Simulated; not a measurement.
# Charge state −2 of O_i (6-fold void) in ZrO2 (P2_1/c)

How does the lattice of ZrO2 (P2_1/c) respond to O_i (6-fold void) at charge −2, and which states lie at the filling edge? The model is a cell of 96 host atoms with 1 O put in.

Calculated with an electronic-structure code; plane-wave PAW DFT, r2SCAN; relaxation and single points of a defect supercell at fixed charge in a uniform background.

## (1) Starting point

The cell holds 97 atoms: 32 Zr and 65 O. Cell: a = 10.304 Å, b = 10.454 Å, c = 10.658 Å, α = 90.0°, β = 99.4°, γ = 90.0°. It derives from ZrO2 (space group P2_1/c). Nearest the centre at fractional (0.435, 0.018, 0.234): O97 at 0.00 Å, Zr25 at 2.03 Å, O54 at 2.03 Å, O36 at 2.03 Å, O9 at 2.03 Å, O35 at 2.17 Å, O53 at 2.21 Å, O32 at 2.62 Å. The cell carries charge −2.

Screening for the image-charge correction: ε∞ = principal values (4.99, 5.46, 5.48), ε0 = principal values (17.55, 22.75, 24.92), computed on the host (DFPT, PBEsol, on the r2SCAN cell), and a cell off the functional's own equilibrium shifts the ionic part.

The cell's shortest repeat is 10.3 Å.

## (2) Relaxing the atoms, r2SCAN

Each atom starts 0.05 Å or so off its site in a random direction. Forces are taken at one point at (¼, ¼, ¼). The cell holds 2 electrons more than the neutral one, with a uniform background that keeps it neutral on the whole.

Input file qm2.relax/input.yaml:

```yaml
crystal:
  lattice:
    - [10.30448712, 0.0, 0.00352834]
    - [0.0, 10.45403705, 0.0]
    - [-1.74354127, 0.0, 10.51483505]
  atoms:
    - { symbol: Zr, position: [0.36192815, 0.47894413, 0.39512011] }
    - { symbol: Zr, position: [0.36192815, 0.27105587, 0.14512011] }
    - { symbol: Zr, position: [0.13807185, 0.22894413, 0.35487989] }
    - { symbol: Zr, position: [0.13807185, 0.02105587, 0.10487989] }
    - { symbol: O, position: [0.0346024, 0.08315554, 0.42201239] }
    - { symbol: O, position: [0.0346024, 0.16684446, 0.17201239] }
    - { symbol: O, position: [0.27519842, 0.12868602, 0.01104655] }
    - { symbol: O, position: [0.22480158, 0.37868602, 0.23895345] }
    - { symbol: O, position: [0.27519842, 0.12131398, 0.26104655] }
[... 1 atom line left out ...]
    - { symbol: O, position: [0.4653976, 0.33315554, 0.32798761] }
    - { symbol: O, position: [0.4653976, 0.41684446, 0.07798761] }
[... 4 atom lines left out ...]
    - { symbol: O, position: [0.0346024, 0.08315554, 0.92201239] }
[... 1 atom line left out ...]
    - { symbol: O, position: [0.27519842, 0.12868602, 0.51104655] }
[... 2 atom lines left out ...]
    - { symbol: O, position: [0.22480158, 0.37131398, 0.98895345] }
[... 2 atom lines left out ...]
    - { symbol: Zr, position: [0.36192815, 0.97894413, 0.39512011] }
    - { symbol: Zr, position: [0.36192815, 0.77105587, 0.14512011] }
    - { symbol: Zr, position: [0.13807185, 0.72894413, 0.35487989] }
[... 3 atom lines left out ...]
    - { symbol: O, position: [0.27519842, 0.62868602, 0.01104655] }
    - { symbol: O, position: [0.22480158, 0.87868602, 0.23895345] }
    - { symbol: O, position: [0.27519842, 0.62131398, 0.26104655] }
    - { symbol: O, position: [0.22480158, 0.87131398, 0.48895345] }
    - { symbol: O, position: [0.4653976, 0.83315554, 0.32798761] }
    - { symbol: O, position: [0.4653976, 0.91684446, 0.07798761] }
    - { symbol: Zr, position: [0.36192815, 0.97894413, 0.89512011] }
[... 8 atom lines left out ...]
    - { symbol: O, position: [0.22480158, 0.87131398, 0.98895345] }
    - { symbol: O, position: [0.4653976, 0.83315554, 0.82798761] }
    - { symbol: O, position: [0.4653976, 0.91684446, 0.57798761] }
[... 2 atom lines left out ...]
    - { symbol: Zr, position: [0.63807185, 0.22894413, 0.35487989] }
    - { symbol: Zr, position: [0.63807185, 0.02105587, 0.10487989] }
    - { symbol: O, position: [0.5346024, 0.08315554, 0.42201239] }
    - { symbol: O, position: [0.5346024, 0.16684446, 0.17201239] }
    - { symbol: O, position: [0.77519842, 0.12868602, 0.01104655] }
    - { symbol: O, position: [0.72480158, 0.37868602, 0.23895345] }
    - { symbol: O, position: [0.77519842, 0.12131398, 0.26104655] }
[... 6 atom lines left out ...]
    - { symbol: Zr, position: [0.63807185, 0.02105587, 0.60487989] }
    - { symbol: O, position: [0.5346024, 0.08315554, 0.92201239] }
    - { symbol: O, position: [0.5346024, 0.16684446, 0.67201239] }
    - { symbol: O, position: [0.77519842, 0.12868602, 0.51104655] }
[... 5 atom lines left out ...]
    - { symbol: Zr, position: [0.86192815, 0.97894413, 0.39512011] }
[... 1 atom line left out ...]
    - { symbol: Zr, position: [0.63807185, 0.72894413, 0.35487989] }
[... 2 atom lines left out ...]
    - { symbol: O, position: [0.5346024, 0.66684446, 0.17201239] }
[... 1 atom line left out ...]
    - { symbol: O, position: [0.72480158, 0.87868602, 0.23895345] }
[... 1 atom line left out ...]
    - { symbol: O, position: [0.72480158, 0.87131398, 0.48895345] }
[... 1 atom line left out ...]
    - { symbol: O, position: [0.9653976, 0.91684446, 0.07798761] }
[... 9 atom lines left out ...]
    - { symbol: O, position: [0.72480158, 0.87131398, 0.98895345] }
[... 2 atom lines left out ...]
    - { symbol: O, position: [0.435378, 0.017799, 0.233722] }
  host:
    repeats: [2, 2, 2]
    atoms:
      - { symbol: Zr, position: [0.7238563, 0.95788826, 0.79024022] }
      - { symbol: Zr, position: [0.7238563, 0.54211174, 0.29024022] }
      # ... 10 more atoms of the perfect host
total_charge: -2
basis:
  ecutwfc: 500
  xc_grid: 2
hamiltonian:
  xc: r2scan
  pseudopotentials: { kind: paw, paw: { folder: soft_1 } }
kpoints:
  mp_grid: { grid: [1, 1, 1], shift: [0.25, 0.25, 0.25] }
scf:
  occupations: { method: fixed }
  max_iter: 80
output:
  forces: true
  charged_corrections:
    epsilon: [[5.41, 0.0, 0.17], [0.0, 5.46, 0.0], [0.17, 0.0, 5.06]]
    static_epsilon: [[24.57, 0.0, 1.56], [0.0, 22.75, 0.0], [1.56, 0.0, 17.9]]
    defect_position: [0.435378, 0.017799, 0.233722]
relax:
  f_tol: 0.02
  max_steps: 80
  random_displacement: { amplitude: 0.05, seed: 7791 }
checkpoint:
  write: "../qm2.relax.run"
  compress: false
  write_wavefunctions: true
  write_every: 100000
```

Started as:

```console
$ dft run input.yaml --threads 6 --pin off --max-ram 37683MiB --backend cuda --events-out ev --progress --plain --runs-dir out
```

Numbers of over 12 decimals in the logs are rounded to 6 here.

Output:

```text
[... repeated set-up lines and file paths are left out, and long positions are rounded to six places ...]
Engine: dft, x86_64-unknown-linux-gnu
Pseudopotentials: kind: paw
Pseudopotential: Zr, paw, valence charge 12, recommended cutoff 500 eV (meta_gga), soft_1/Zr.paw
Pseudopotential: O, paw, valence charge 6, recommended cutoff 500 eV (meta_gga), soft_1/O.paw
Functional definition: r2SCAN
  parameter k0 = 0.174
  parameter k1 = 0.065
  parameter a1 = 4.9479
  exchange = r2scan_x(k0 = k0, k1 = k1, a1 = a1)
  correlation = r2scan_c
device memory: the entry about to start is reckoned to put 6.4 GiB on a device that reports 72.1 GiB free
GPU FFT provider: cuFFT
GPU libraries: cuBLAS 13.8.2, cuFFT 12.4.0, cuSOLVER 12.3.4
Crystal: 97 atoms, lattice volume = 1132.759 Å³
Basis set: ecut = 500 eV, 28759 PW (Γ), exchange–correlation on 160×160×160 points (8 copies of the dense FFT grid, shifted against one another)
Bands: 485, of which v1, the nominal top of the filled ones, is band 388 counted from 1 (387 counted from 0)
Symmetry: 1 space group operations
k-points: 1
Non-local potential: Zr, projectors of the file, l = 0: 3, l = 1: 2, l = 2: 2, l = 3: 1
Non-local potential: O, projectors of the file, l = 0: 2, l = 1: 2, l = 2: 1
PAW form: soft (Blöchl's): semilocal exchange-correlation on the pseudo side does not see the compensation charge
PAW frozen core: Zr, regenerated for the run's functional (the file was generated under x = pbe(κ = 0.804, μ = 0.219515), c = pbe(β = 0.066725))
PAW frozen core: O, regenerated for the run's functional (the file was generated under x = pbe(κ = 0.804, μ = 0.219515), c = pbe(β = 0.066725))
PAW one-centre angular grid: Zr, 590 points (default); XC on 160 Gauss nodes
PAW one-centre angular grid: O, 302 points (default); XC on 160 Gauss nodes
Initial density: superposition of atomic densities (chi_scale 0.1, normalization cell, long waves kept (reshape's long-wave potential 0.29 eV rms))
Initial wavefunctions: pseudopotential atomic-orbital guess
GPU buffer pool allocated for 512000 grid points (all kernels)
GPU transforms: local potential: pruned to the plane-wave sphere, on 75×80×80; band sums: pruned to the plane-wave sphere, on 80×80×80
Functional: x = r2scan, c = r2scan; τ floored in thin density (d = 2e-4 eV/Å³)
SCF iter   1: F=—  HF=-171351.592371 eV  |F-HF|=—  |Δ(HF+E_count)|=         —  Δρ=6.63e-2  dr2=5.84e1  dr2_τ=8.54e0  ethr=3.10e-3  ⟨swp⟩=5.0  Hψ=1335  notcnv=0  defer=93
preconditioner: auto → Resta (q_TF=auto, 2.562 Å⁻¹)  ε∞=5.2  [insulator: Δε(μ)=0.145 eV  Ē_g=12.320 eV  n_scr=316 (ndim 8)  ℏωp=25.2 eV  f_vac=0.000  ε∞_Penn≈5.2]
SCF iter   2: F=—  HF=-171358.029604 eV  |F-HF|=—  |Δ(HF+E_count)|=    6.44e0  Δρ=5.13e-2  dr2=2.97e1  dr2_τ=2.90e0  ethr=3.10e-3  ⟨swp⟩=3.0  Hψ=788  notcnv=0  defer=92
SCF iter   3: F=—  HF=-171356.632647 eV  |F-HF|=—  |Δ(HF+E_count)|=    1.40e0  Δρ=3.41e-2  dr2=1.46e1  dr2_τ=1.50e0  ethr=3.10e-3  ⟨swp⟩=4.0  Hψ=732  notcnv=0  defer=91
SCF iter   4: F=—  HF=-171357.696860 eV  |F-HF|=—  |Δ(HF+E_count)|=    1.06e0  Δρ=1.70e-2  dr2=5.53e0  dr2_τ=2.55e-1  ethr=1.89e-3  ⟨swp⟩=3.0  Hψ=717  notcnv=0  defer=95
SCF iter   5: F=—  HF=-171357.141127 eV  |F-HF|=—  |Δ(HF+E_count)|=   5.56e-1  Δρ=6.32e-3  dr2=8.68e-1  dr2_τ=1.10e-2  ethr=7.13e-4  ⟨swp⟩=2.0  Hψ=716  notcnv=0  defer=95
SCF iter   6: F=—  HF=-171357.157132 eV  |F-HF|=—  |Δ(HF+E_count)|=   1.60e-2  Δρ=2.22e-2  dr2=1.04e1  dr2_τ=2.89e-1  ethr=1.12e-4  ⟨swp⟩=3.0  Hψ=720  notcnv=0  defer=95  recentre
SCF iter   7: F=—  HF=-171357.090982 eV  |F-HF|=—  |Δ(HF+E_count)|=   6.61e-2  Δρ=2.12e-3  dr2=9.38e-2  dr2_τ=2.80e-3  ethr=1.12e-4  ⟨swp⟩=3.0  Hψ=596  notcnv=0  defer=95
SCF iter   8: F=—  HF=-171357.090506 eV  |F-HF|=—  |Δ(HF+E_count)|=   4.76e-4  Δρ=2.11e-3  dr2=9.42e-2  dr2_τ=2.67e-3  ethr=1.21e-5  ⟨swp⟩=2.0  Hψ=520  notcnv=0  defer=95
SCF iter   9: F=—  HF=-171357.090135 eV  |F-HF|=—  |Δ(HF+E_count)|=   3.71e-4  Δρ=1.79e-3  dr2=6.62e-2  dr2_τ=1.82e-3  ethr=1.21e-5  ⟨swp⟩=2.0  Hψ=398  notcnv=0  defer=95
SCF iter  10: F=—  HF=-171357.088979 eV  |F-HF|=—  |Δ(HF+E_count)|=   1.16e-3  Δρ=1.29e-3  dr2=3.59e-2  dr2_τ=9.17e-4  ethr=8.54e-6  ⟨swp⟩=2.0  Hψ=398  notcnv=0  defer=90
SCF iter  11: F=—  HF=-171357.089561 eV  |F-HF|=—  |Δ(HF+E_count)|=   5.82e-4  Δρ=1.11e-3  dr2=2.59e-2  dr2_τ=6.86e-4  ethr=4.63e-6  ⟨swp⟩=2.0  Hψ=396  notcnv=0  defer=90
SCF iter  12: F=—  HF=-171357.089937 eV  |F-HF|=—  |Δ(HF+E_count)|=   3.76e-4  Δρ=7.72e-4  dr2=1.28e-2  dr2_τ=3.25e-4  ethr=3.34e-6  ⟨swp⟩=2.0  Hψ=398  notcnv=0  defer=90
SCF iter  13: F=—  HF=-171357.090593 eV  |F-HF|=—  |Δ(HF+E_count)|=   6.56e-4  Δρ=2.97e-4  dr2=1.94e-3  dr2_τ=4.87e-5  ethr=1.64e-6  ⟨swp⟩=2.0  Hψ=398  notcnv=0  defer=91
SCF iter  14: F=—  HF=-171357.084616 eV  |F-HF|=—  |Δ(HF+E_count)|=   5.98e-3  Δρ=3.80e-5  dr2=1.74e-5  dr2_τ=1.55e-6  ethr=2.50e-7  ⟨swp⟩=2.0  Hψ=490  notcnv=0  defer=95
SCF iter  15: F=—  HF=-171357.084616 eV  |F-HF|=—  |Δ(HF+E_count)|=   2.06e-7  Δρ=2.89e-5  dr2=1.67e-5  dr2_τ=5.56e-7  ethr=1.29e-9  ⟨swp⟩=5.0  Hψ=1465  notcnv=0
SCF iter  16: F=—  HF=-171357.084616 eV  |F-HF|=—  |Δ(HF+E_count)|=   4.44e-8  Δρ=2.63e-5  dr2=1.39e-5  dr2_τ=4.00e-7  ethr=2.15e-9  ⟨swp⟩=3.0  Hψ=592  notcnv=0  defer=95
SCF iter  17: F=-171357.084614 eV  HF=-171357.084615 eV  |F-HF|=1.12e-6  |Δ(HF+E_count)|=   6.69e-7  Δρ=7.88e-6  dr2=1.26e-6  dr2_τ=1.90e-8  ethr=1.29e-9  ⟨swp⟩=2.0  Hψ=1275  notcnv=0
SCF 1 converged in 17 iterations: F = -171357.084614 eV  dr2 = 1.26e-6
  greatest PAW one-centre occupation: 1.005 electrons in one spin orbital (limit 2), on the Zr atom at site 24 (counted from 0), in its partial waves of l = 0
relax step   1: F+E_penalty+E_count = -171357.08461390 eV  Δ(F+E_penalty+E_count) = +0.000e0 eV  max|allowed force component| = 4.491e0 eV/Å  Δτ_max = 0.0000 Å  (17 SCF iters, dr2 threshold 1.00e-5 eV, accepted)
[... the SCF cycles and remarks between the steps are left out from here to the last step ...]
relax step   2: F+E_penalty+E_count = -171362.33917682 eV  Δ(F+E_penalty+E_count) = -5.255e0 eV  max|allowed force component| = 2.369e0 eV/Å  Δτ_max = 0.1949 Å  (7 SCF iters, dr2 threshold 1.00e-4 eV, accepted)
relax step   3: F+E_penalty+E_count = -171363.94038694 eV  Δ(F+E_penalty+E_count) = -1.601e0 eV  max|allowed force component| = 1.095e0 eV/Å  Δτ_max = 0.1950 Å  (6 SCF iters, dr2 threshold 1.00e-4 eV, accepted)
relax step   4: F+E_penalty+E_count = -171364.76048192 eV  Δ(F+E_penalty+E_count) = -8.201e-1 eV  max|allowed force component| = 8.625e-1 eV/Å  Δτ_max = 0.2000 Å  (6 SCF iters, dr2 threshold 1.00e-4 eV, accepted)
relax step   5: F+E_penalty+E_count = -171365.34411207 eV  Δ(F+E_penalty+E_count) = -5.836e-1 eV  max|allowed force component| = 6.876e-1 eV/Å  Δτ_max = 0.1958 Å  (6 SCF iters, dr2 threshold 1.00e-4 eV, accepted)
relax step   6: F+E_penalty+E_count = -171365.60718424 eV  Δ(F+E_penalty+E_count) = -2.631e-1 eV  max|allowed force component| = 1.892e-1 eV/Å  Δτ_max = 0.2000 Å  (7 SCF iters, dr2 threshold 1.00e-4 eV, accepted)
relax step   7: F+E_penalty+E_count = -171365.62690684 eV  Δ(F+E_penalty+E_count) = -1.972e-2 eV  max|allowed force component| = 7.053e-2 eV/Å  Δτ_max = 0.0669 Å  (6 SCF iters, dr2 threshold 2.71e-6 eV, accepted)
relax step   8: F+E_penalty+E_count = -171365.62820735 eV  Δ(F+E_penalty+E_count) = -1.301e-3 eV  max|allowed force component| = 6.008e-2 eV/Å  Δτ_max = 0.0252 Å  (7 SCF iters, accepted)
relax step   9: F+E_penalty+E_count = -171365.62956425 eV  Δ(F+E_penalty+E_count) = -1.357e-3 eV  max|allowed force component| = 9.028e-3 eV/Å  Δτ_max = 0.0076 Å  (6 SCF iters, dr2 threshold 5.02e-7 eV, accepted)
iter 1 solved again at ethr=4.33e-12 eV; its pass at ethr=3.10e-3 eV (dr2=3.36e-8 eV) is discarded
SCF iter   1: F=—  HF=-171365.629564 eV  |F-HF|=—  |Δ(HF+E_count)|=         —  Δρ=2.07e-6  dr2=3.43e-8  dr2_τ=4.27e-9  ethr=4.33e-12  ⟨swp⟩=2.0  Hψ=1567  notcnv=0  defer=93
SCF iter   2: F=-171365.629564 eV  HF=-171365.629564 eV  |F-HF|=6.26e-9  |Δ(HF+E_count)|=   6.02e-9  Δρ=1.00e-6  dr2=8.57e-9  dr2_τ=1.11e-9  ethr=4.33e-12  ⟨swp⟩=3.0  Hψ=1234  notcnv=0
SCF 10 converged in 2 iterations: F = -171365.629564 eV  dr2 = 8.57e-9
relax step  10: F+E_penalty+E_count = -171365.62956427 eV  Δ(F+E_penalty+E_count) = -1.630e-8 eV  max|allowed force component| = 9.028e-3 eV/Å  Δτ_max = 0.0000 Å  (2 SCF iters, accepted)
NSCF: frozen V_eff on 1 k-points
the band table was solved once a step of the walk had ended and its energy, with any forces and stress, was formed, with the checks that follow a solve (2527 applications of the Hamiltonian). They found nothing against the state; [...]
iter 1 solved again at ethr=1.14e-12 eV; its pass at ethr=3.10e-3 eV (dr2=8.85e-9 eV) is discarded
SCF iter   1: F=—  HF=-171365.629564 eV  |F-HF|=—  |Δ(HF+E_count)|=         —  Δρ=1.00e-6  dr2=8.58e-9  dr2_τ=1.11e-9  ethr=1.14e-12  ⟨swp⟩=2.0  Hψ=1733  notcnv=0
SCF iter   2: F=-171365.629564 eV  HF=-171365.629564 eV  |F-HF|=2.74e-9  |Δ(HF+E_count)|=   4.42e-9  Δρ=6.20e-7  dr2=3.67e-9  dr2_τ=2.67e-10  ethr=1.11e-12  ⟨swp⟩=2.0  Hψ=877  notcnv=0
SCF 11 converged in 2 iterations: F = -171365.629564 eV  dr2 = 3.67e-9
NSCF: frozen V_eff on 1 k-points
the band table was solved once a step of the walk had ended and its energy, with any forces and stress, was formed, with the checks that follow a solve (1781 applications of the Hamiltonian). They found nothing against the state; [...]
SCF converged after 2 iterations
Free energy (F): -171365.629564 eV
Harris-Foulkes:  -171365.629564 eV  (|F-HF|=2.74e-9)
Internal energy: -171365.629564 eV  (E = F + TS)
E sigma→0 (E₀):  -171365.629564 eV
Fermi energy:    10.508201 eV
--- Per-component energies (eV) ---
  E_band       = -3547.438091
  E_kinetic    = 21250.199229
  E_local      = -39858.484014  (includes V_loc(G=0)·N_el)
  E_nonlocal   = 5656.072668
  E_hartree    = 13901.459826
  E_xc         = -9479.197124
  E_vxc        = -13247.131498  (∫ρ·V_xc dr)
  E_paw        = -106088.718656  (= ΣΔE_a)
  E_vpaw       = -5960.165499  (= ΣTr[D̂ρ^β])
  E_aug_tail   = 0.017366  (compensation charges beyond the density's cutoff)
  E_vtau       = 809.134283  (kinetic-family band-sum trace: ∫τ·v_τ [+ j·A + Jᵃ·Aᵃ] dr)
  E_ewald      = -56739.630947
  E_core_change = -7.347912  (= ΣΔE_core)
  E_smearing   = -0.000000  (= −TS)
  E_closure    = 0.000000  (closes the sum)
  E_deformation_potential = -40.435071  (in the stress; not in F)
  Σ components = -171365.629564   (vs F -171365.629564, Δ=0.00e0)
--- Forces (eV/Å), atoms counted from 1 ---
  atom   1  Zr    -0.00634194     0.00160333     0.00128963
  atom   2  Zr    -0.00902901    -0.00021057    -0.00012933
  [... 6 atoms left out ...]
  atom   9  O      0.00181787    -0.00201526    -0.00175604
  [... 15 atoms left out ...]
  atom  25  Zr    -0.00136268     0.00173481     0.00394996
  atom  26  Zr     0.00024238     0.00217899    -0.00149670
  [... 5 atoms left out ...]
  atom  32  O      0.00532489    -0.00254603     0.00123939
  [... 2 atoms left out ...]
  atom  35  O     -0.00025747    -0.00176956    -0.00047806
  atom  36  O      0.00367872     0.00136686    -0.00012000
  [... 15 atoms left out ...]
  atom  52  Zr     0.00199486    -0.00415359    -0.00121131
  atom  53  O      0.00092079     0.00206426    -0.00067602
  atom  54  O      0.00354850    -0.00020491     0.00044741
  [... 42 atoms left out ...]
  atom  97  O     -0.00056564    -0.00216588     0.00035567
  max |Σ_I F_I| component: 1.92e-3 eV/Å
--- Charged-cell corrections in eV (Makov–Payne, q = -2.000 e, ε = [[24.570, 0.000, 1.560], [0.000, 22.750, 0.000], [1.560, 0.000, 17.900]]) ---
  F (periodic)     = -171365.629564  (uncorrected; the corrections below are reported, never added to it)
  E_corr1          = +0.361692  (monopole, q²α_M/2ε̄L, of the cell on which ε is isotropic)
  F Makov-Payne    = -171365.267872  (F + E_corr1; no measured alignment; for a localised charge, not one spread in a band: unchecked)
  no potential alignment in this run, which stands beside a crystal: run the host's input off dft write-host-input, and read the two finished runs by dft place-levels (neither reads a slab, a wire or a sheet, whose cell leaves a vacuum)
--- Band table (eV) ---
  k-point 0: bands = ["-39.0641", "-38.9855", "-38.9705", "-38.9587", [... 477 left out ...] "17.6053", "17.6173", "17.6412", "17.6935"]
--- Relaxed structure (10 steps of the walk, 10 accepted, 0 SCFs on fresh bases) ---
  F+E_penalty+E_count = -171365.62956427 eV   max|allowed force component| = 9.028e-3 eV/Å
  atoms:
    - { symbol: Zr, position: [0.361876, 0.479161, 0.394307] }
    - { symbol: Zr, position: [0.364099, 0.272142, 0.144135] }
    [... 6 atoms left out ...]
    - { symbol: O, position: [0.269436, 0.127529, 0.259111] }
    [... 15 atoms left out ...]
    - { symbol: Zr, position: [0.373146, 0.979157, 0.378929] }
    - { symbol: Zr, position: [0.375892, 0.780718, 0.148733] }
    [... 5 atoms left out ...]
    - { symbol: O, position: [0.218922, 0.876134, 0.236132] }
    [... 2 atoms left out ...]
    - { symbol: O, position: [0.455179, 0.801301, 0.352959] }
    - { symbol: O, position: [0.490937, 0.851038, 0.019270] }
    [... 15 atoms left out ...]
    - { symbol: Zr, position: [0.608645, 0.007276, 0.112479] }
    - { symbol: O, position: [0.540060, 0.089254, 0.422430] }
    - { symbol: O, position: [0.545648, 0.187123, 0.165892] }
    [... 42 atoms left out ...]
    - { symbol: O, position: [0.444073, -0.030293, 0.195925] }
```

Run time: 22 s. Hardware: 1 × NVIDIA H100 80GB HBM3 with 6 threads of AMD EPYC 7R13 (Zen 3), shared host; peak memory 2.2 GiB; 31 s of CPU time.

Relaxation path:

```tsv
step	energy less that of the first step (eV)	largest force component (eV/Å)
1	0.0000	4.4911
2	-5.2546	2.3689
3	-6.8558	1.0951
4	-7.6759	0.8625
5	-8.2595	0.6875
6	-8.5226	0.1892
7	-8.5423	0.0705
8	-8.5436	0.0601
9	-8.5450	0.0090
10	-8.5450	0.0090
```

The atoms that moved most (Å, from the sites as typed, ahead of the random displacement, the mean shift of all atoms taken out):

```tsv
atom	dx	dy	dz	length
O36	0.365	-0.689	-0.621	0.997
O97	0.155	-0.504	-0.401	0.663
O47	0.119	0.237	-0.372	0.456
O35	-0.149	-0.334	0.259	0.448
Zr52	-0.317	-0.145	0.076	0.357
O54	0.124	0.211	-0.068	0.254
Zr25	0.144	0.001	-0.174	0.226
Zr87	-0.124	0.113	0.063	0.179
```

The largest force component ends at 0.0090 eV/Å, within the tolerance of 0.02 eV/Å. The energy fell by 8.54 eV, counted from the randomly displaced start.

Neighbours of O97 at the end:

```tsv
atom	distance (Å)
Zr52	2.077
Zr26	2.129
Zr25	2.194
O36	2.369
O35	2.419
O54	2.544
O9	2.610
O32	2.617
```

(Continued in part 2 of 2.)

[Logs are printed without paths, hosts, clocks, repeated set-up lines and the standing remarks that a program may print on its own settings, such as how far it seeks lower states.]

[Hosts, paths, dates, database ids (printed as entryN), source tags and the programs' standing remarks are cut or masked in the printed files.]

[A defect's name tells the site on which it was built; relaxed atoms can leave that site.]

[For some hosts the program warned that the k-mesh of the response run may be too coarse for force constants and the static dielectric constant; such warnings are not shown here.]
